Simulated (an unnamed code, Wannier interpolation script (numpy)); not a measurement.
# CdSe: Hall response at cheaper and tighter settings

Cheaper and tighter settings are run for CdSe. Which results move, and what do they cost?

Method: PBE, plane waves, spinors with spin–orbit coupling; Wannier interpolation on the unnamed code's states.

Report form: the programs' logs are mostly left out.

### 1. Set-up

The structure is cubic, space group F-43m (No. 216). Conventional cell: a = 6.141 Å, b = 6.141 Å, c = 6.141 Å, α = 90.00°, β = 90.00°, γ = 90.00°. Nearest to Cd lie 4 Se at 2.66 Å. Nearest to Se lie 4 Cd at 2.66 Å. Farther neighbours and most contacts between anions are not listed.

The cell is taken from the Materials Project. The cell comes from a database of computed structures and need not be a phase that has been made.

### 2. The state with spin–orbit coupling, the unnamed code

A spin Hall current needs spin–orbit coupling here, so the states are spinors from the start. The run fixes the density and the energy scale for the windows of the Wannier step. A path through the zone is solved too, as a test for the model.

Input file input.yaml:

```yaml
crystal:
  lattice:
    - [0.0, 3.0702711986, 3.0702711986]
    - [3.0702711986, 0.0, 3.0702711986]
    - [3.0702711986, 3.0702711986, 0.0]
  atoms:
    - { symbol: Cd, position: [0.0, 0.0, 0.0] }
    - { symbol: Se, position: [0.75, 0.75, 0.75] }
kpoints:
  mp_grid: { grid: [5, 5, 5] }
  band_path:
    path:
      - [0.0, 0.0, 0.0]
      - [-0.5, -0.5, 0.0]
      - [-0.375, -0.375, 0.25]
      - [-0.375, 0.0, 0.375]
      - [0.0, 0.0, 0.0]
      - [0.0, 0.0, 0.5]
    npoints: 15
scf:
  occupations: { method: fermi_dirac, width: 0.05 }
  n_extra_bands: 4
  max_iter: 120
hamiltonian:
  xc: pbe
magnetization:
  noncollinear: true
  spin_orbit: true
output:
  write_bands: true
  eigenvalues: true
checkpoint:
  write: ck
```

The run is started by

```
$ dft run input.yaml --threads 4 --pin off --max-ram 9216MiB --backend cpu --events-out ev --progress --plain --runs-dir out
```

The job ended after 3.2 s (4 threads of Intel Xeon 6975P-C (Granite Rapids), shared host; peak memory 0.61 GiB).

Read from the output:

```yaml
fermi_energy: 7.432 eV
gap_the_smaller_of_mesh_and_path: 0.426 eV
```

The run, held to time reversal, converged; its Fermi energy lies at 7.43 eV on this program's zero.

### 3. The Wannier set

Hall sums need up to millions of k-points, far too many to solve directly. Wannier functions carry the Hamiltonian from a coarse mesh to any point. States in the frozen window are kept exactly on the mesh, and the wide outer window gives the s and p orbitals states to project on.

Trial orbitals: Cd 5s, Cd 4d, Se 4s and Se 4p (20 spinor functions). The windows are counted from 7.41 eV, midway between the highest filled and the lowest empty state of the run before: outer to 10.0 eV above it, frozen to -0.1 eV.

input.yaml, the sections that differ from step 2:

```yaml
kpoints:
  mp_grid: { grid: [5, 5, 5] }
checkpoint:
  read: ck
output:
  wannier:
    kmesh: [3, 3, 3]
    projections:
      - { species: Cd, l: s, shell: 5 }
      - { species: Cd, l: d, shell: 4 }
      - { species: Se, l: s, shell: 4 }
      - { species: Se, l: p, shell: 4 }
    seedname: w
    disentanglement: { window: [-5.5, 17.41], frozen_window: [-5.5, 7.28] }
# crystal, scf, hamiltonian, magnetization: as in step 2
```

Elapsed: 2.3 s, on 4 threads; peak memory 0.55 GiB.

The run wrote the overlaps, projections and energies for the next step.

### 4. Berry-phase sums

Now the model is summed over the zone. Several meshes show the convergence; the finer ones use the symmetry of the state to skip equivalent points.

A script picks the subspace from the projections, lowers the spread by a short descent, and takes spin and orbital operators from the orthonormalised projections. Pairs of states closer than 0.02 eV are damped in the spin and orbital sums (the key broadening serves the optics alone). Meshes are rounded to multiples of the Wannier mesh, and the results are averaged over the point group, which imposes its zeros and equalities. The tops of the windows are set anew from the energies on the Wannier mesh. 

Input file berry.in:

```
seed = w
model = projections
fermi_energy = 7.41363
temperature = 300
threads = 4
meshes = 27 27 27  60 60 60  90 90 90
reduce_mesh = true
outer_window = -5.5 15.69
frozen_window = -5.5 7.53
subspace_iterations = 15
spread_steps = 150
start = atomic
broadening = 0.2
plane = -0.0 -0.5 -0.5  0 1 0  0 0 1
plane_points = 61
bands_file = bands.tsv
path = 0 0 0  -0.5 -0.5 0  -0.375 -0.375 0.25  -0.375 -0 0.375  0 0 0  0 0 0.5
check_window = 0.51
```

The run is started by

```
$ python berry.py berry.in
```

The job ended after 8.8 s (4 threads; peak memory 0.12 GiB; 30 s of CPU time).

The frozen window ends too close to the Fermi energy, so its sums are not taken as properties.

Read from the output:

| Quantity | Value |
| --- | --- |
| least singular value of the projections | 0.5449 |
| miss along the path near the Fermi energy, r.m.s. | 0.01168 eV |
| miss along the path near the Fermi energy, largest | 0.02919 eV |

### 5. The state with spin–orbit coupling, the unnamed code

The chain is run anew with the self-consistent mesh and the Wannier mesh raised together, so their effects aren't told apart.

input.yaml, the sections that differ from step 3:

```yaml
kpoints:
  mp_grid: { grid: [6, 6, 6] }
  band_path:
    path:
      - [0.0, 0.0, 0.0]
      - [-0.5, -0.5, 0.0]
      - [-0.375, -0.375, 0.25]
      - [-0.375, 0.0, 0.375]
      - [0.0, 0.0, 0.0]
      - [0.0, 0.0, 0.5]
    npoints: 15
output:
  write_bands: true
  eigenvalues: true
checkpoint:
  write: ck
# crystal, scf, hamiltonian, magnetization: as in step 3
```

The run is started by

```
$ dft run input.yaml --threads 4 --pin off --max-ram 9216MiB --backend cpu --events-out ev --progress --plain --runs-dir out
```

Elapsed: 3.6 s, on 4 threads; peak memory 0.56 GiB.

Read from the output:

```
Fermi energy                      : 7.429 eV
gap, the smaller of mesh and path : 0.43 eV
```

The run, held to time reversal, converged; its Fermi energy lies at 7.43 eV on this program's zero.

Against the run before, the free energy moves by -4.6 meV an atom.

### 6. The Wannier set

The Wannier step is made anew for this run.

Trial orbitals: Cd 5s, Cd 4d, Se 4s and Se 4p (20 spinor functions). The windows are counted from 7.41 eV, midway between the highest filled and the lowest empty state of the run before: outer to 10.0 eV above it, frozen to -0.1 eV.

input.yaml, the sections that differ from step 5:

```yaml
kpoints:
  mp_grid: { grid: [6, 6, 6] }
checkpoint:
  read: ck
output:
  wannier:
    kmesh: [4, 4, 4]
    projections:
      - { species: Cd, l: s, shell: 5 }
      - { species: Cd, l: d, shell: 4 }
      - { species: Se, l: s, shell: 4 }
      - { species: Se, l: p, shell: 4 }
    seedname: w
    disentanglement: { window: [-5.51, 17.41], frozen_window: [-5.51, 7.27] }
# crystal, scf, hamiltonian, magnetization: as in step 5
```

It took 3.5 s on 4 threads; peak memory 0.57 GiB.

The run wrote the overlaps, projections and energies for the next step.

### 7. Sums over the zone

The script again builds its own model from the overlaps and sums it.

Input file berry.in:

```
seed = w
model = projections
fermi_energy = 7.40924
temperature = 300
threads = 4
meshes = 28 28 28  60 60 60  88 88 88
reduce_mesh = true
outer_window = -5.51 17.14
frozen_window = -5.51 7.52
subspace_iterations = 15
spread_steps = 150
start = atomic
broadening = 0.1
plane = -0.5 -0.0 -0.5  1 0 0  0 0 1
plane_points = 61
bands_file = bands.tsv
path = 0 0 0  -0.5 -0.5 0  -0.375 -0.375 0.25  -0.375 -0 0.375  0 0 0  0 0 0.5
check_window = 0.52
```

The run is started by

```
$ python berry.py berry.in
```

The job ended after 14 s (4 threads; peak memory 0.16 GiB).

The model misses the run's bands near the Fermi energy by more than 50 meV r.m.s. or 400 meV, so its sums are not taken as properties.

Read from the output:

```yaml
least_singular_value_of_the_projections: 0.5284
miss_along_the_path_near_the_fermi_energy_r_m_s: 0.1054 eV
miss_along_the_path_near_the_fermi_energy_largest: 0.3733 eV
```

### 8. SCF on spinors, the unnamed code

input.yaml, the sections that differ from step 6:

```yaml
kpoints:
  mp_grid: { grid: [8, 8, 8] }
  band_path:
    path:
      - [0.0, 0.0, 0.0]
      - [-0.5, -0.5, 0.0]
      - [-0.375, -0.375, 0.25]
      - [-0.375, 0.0, 0.375]
      - [0.0, 0.0, 0.0]
      - [0.0, 0.0, 0.5]
    npoints: 15
output:
  write_bands: true
  eigenvalues: true
checkpoint:
  write: ck
# crystal, scf, hamiltonian, magnetization: as in step 6
```

The run is started by

```
$ dft run input.yaml --threads 4 --pin off --max-ram 9216MiB --backend cpu --events-out ev --progress --plain --runs-dir out
```

Wall time 4.5 s (4 threads); peak memory 0.61 GiB; 16 s of CPU time.

Numbers from this step:

```
Fermi energy                      : 7.433 eV
gap, the smaller of mesh and path : 0.432 eV
```

The run, held to time reversal, converged; its Fermi energy lies at 7.43 eV on this program's zero.

Against the run before, the free energy moves by -2.0 meV an atom.

### 9. The Wannier set

Trial orbitals: Cd 5s, Cd 4d, Se 4s and Se 4p (20 spinor functions). The windows are counted from 7.41 eV, midway between the highest filled and the lowest empty state of the run before: outer to 10.0 eV above it, frozen to -0.1 eV.

input.yaml, the sections that differ from step 8:

```yaml
kpoints:
  mp_grid: { grid: [8, 8, 8] }
checkpoint:
  read: ck
output:
  wannier:
    kmesh: [5, 5, 5]
    projections:
      - { species: Cd, l: s, shell: 5 }
      - { species: Cd, l: d, shell: 4 }
      - { species: Se, l: s, shell: 4 }
      - { species: Se, l: p, shell: 4 }
    seedname: w
    disentanglement: { window: [-5.51, 17.41], frozen_window: [-5.51, 7.27] }
# crystal, scf, hamiltonian, magnetization: as in step 8
```

Wall time 6.1 s (4 threads); peak memory 0.74 GiB.

The run wrote the overlaps, projections and energies for the next step.

### 10. Sums over the zone

berry.in, as its differences from that of step 7:

```diff
@@ -2,8 +2,8 @@
 model = projections
-fermi_energy = 7.40924
+fermi_energy = 7.40704
 temperature = 300
 threads = 4
-meshes = 28 28 28  60 60 60  88 88 88
+meshes = 30 30 30  60 60 60  90 90 90
 reduce_mesh = true
-outer_window = -5.51 17.14
+outer_window = -5.51 17.37
 frozen_window = -5.51 7.52
```

The run is started by

```
$ python berry.py berry.in
```

The job ended after 19 s (4 threads; peak memory 0.24 GiB; 56 s of CPU time).

The frozen window ends too close to the Fermi energy, so its sums are not taken as properties.

Numbers from this step:

```yaml
least_singular_value_of_the_projections: 0.5381
miss_along_the_path_near_the_fermi_energy_r_m_s: 0.04093 eV
miss_along_the_path_near_the_fermi_energy_largest: 0.1152 eV
```

### 11. Summary of results

```yaml
comparison: none obtained
```

**Reading.** Fewer than two runs gave values that stand (420 eV, SCF 5×5×5, Wannier 3×3×3: the model missed its limits, 420 eV, SCF 6×6×6, Wannier 4×4×4: the model missed its limits and 420 eV, SCF 8×8×8, Wannier 5×5×5: the model missed its limits), so the series gives no comparison.

[Logs and program files are shortened in this print: banners, set-up blocks, solver, clock and traceback lines can be left out without a mark of their own.]

[Logs are printed without paths, hosts, clocks, repeated set-up lines and the standing remarks that a program may print on its own settings, such as how far it seeks lower states.]

[Hosts, paths, dates, database ids (printed as entryN), source tags and the programs' standing remarks are cut or masked in the printed files.]

[Where a cell is said to come from a database of computed structures, the database is the Materials Project.]

[Lattice constants of own cells that a recipe calls measured were typed without a cited source.]
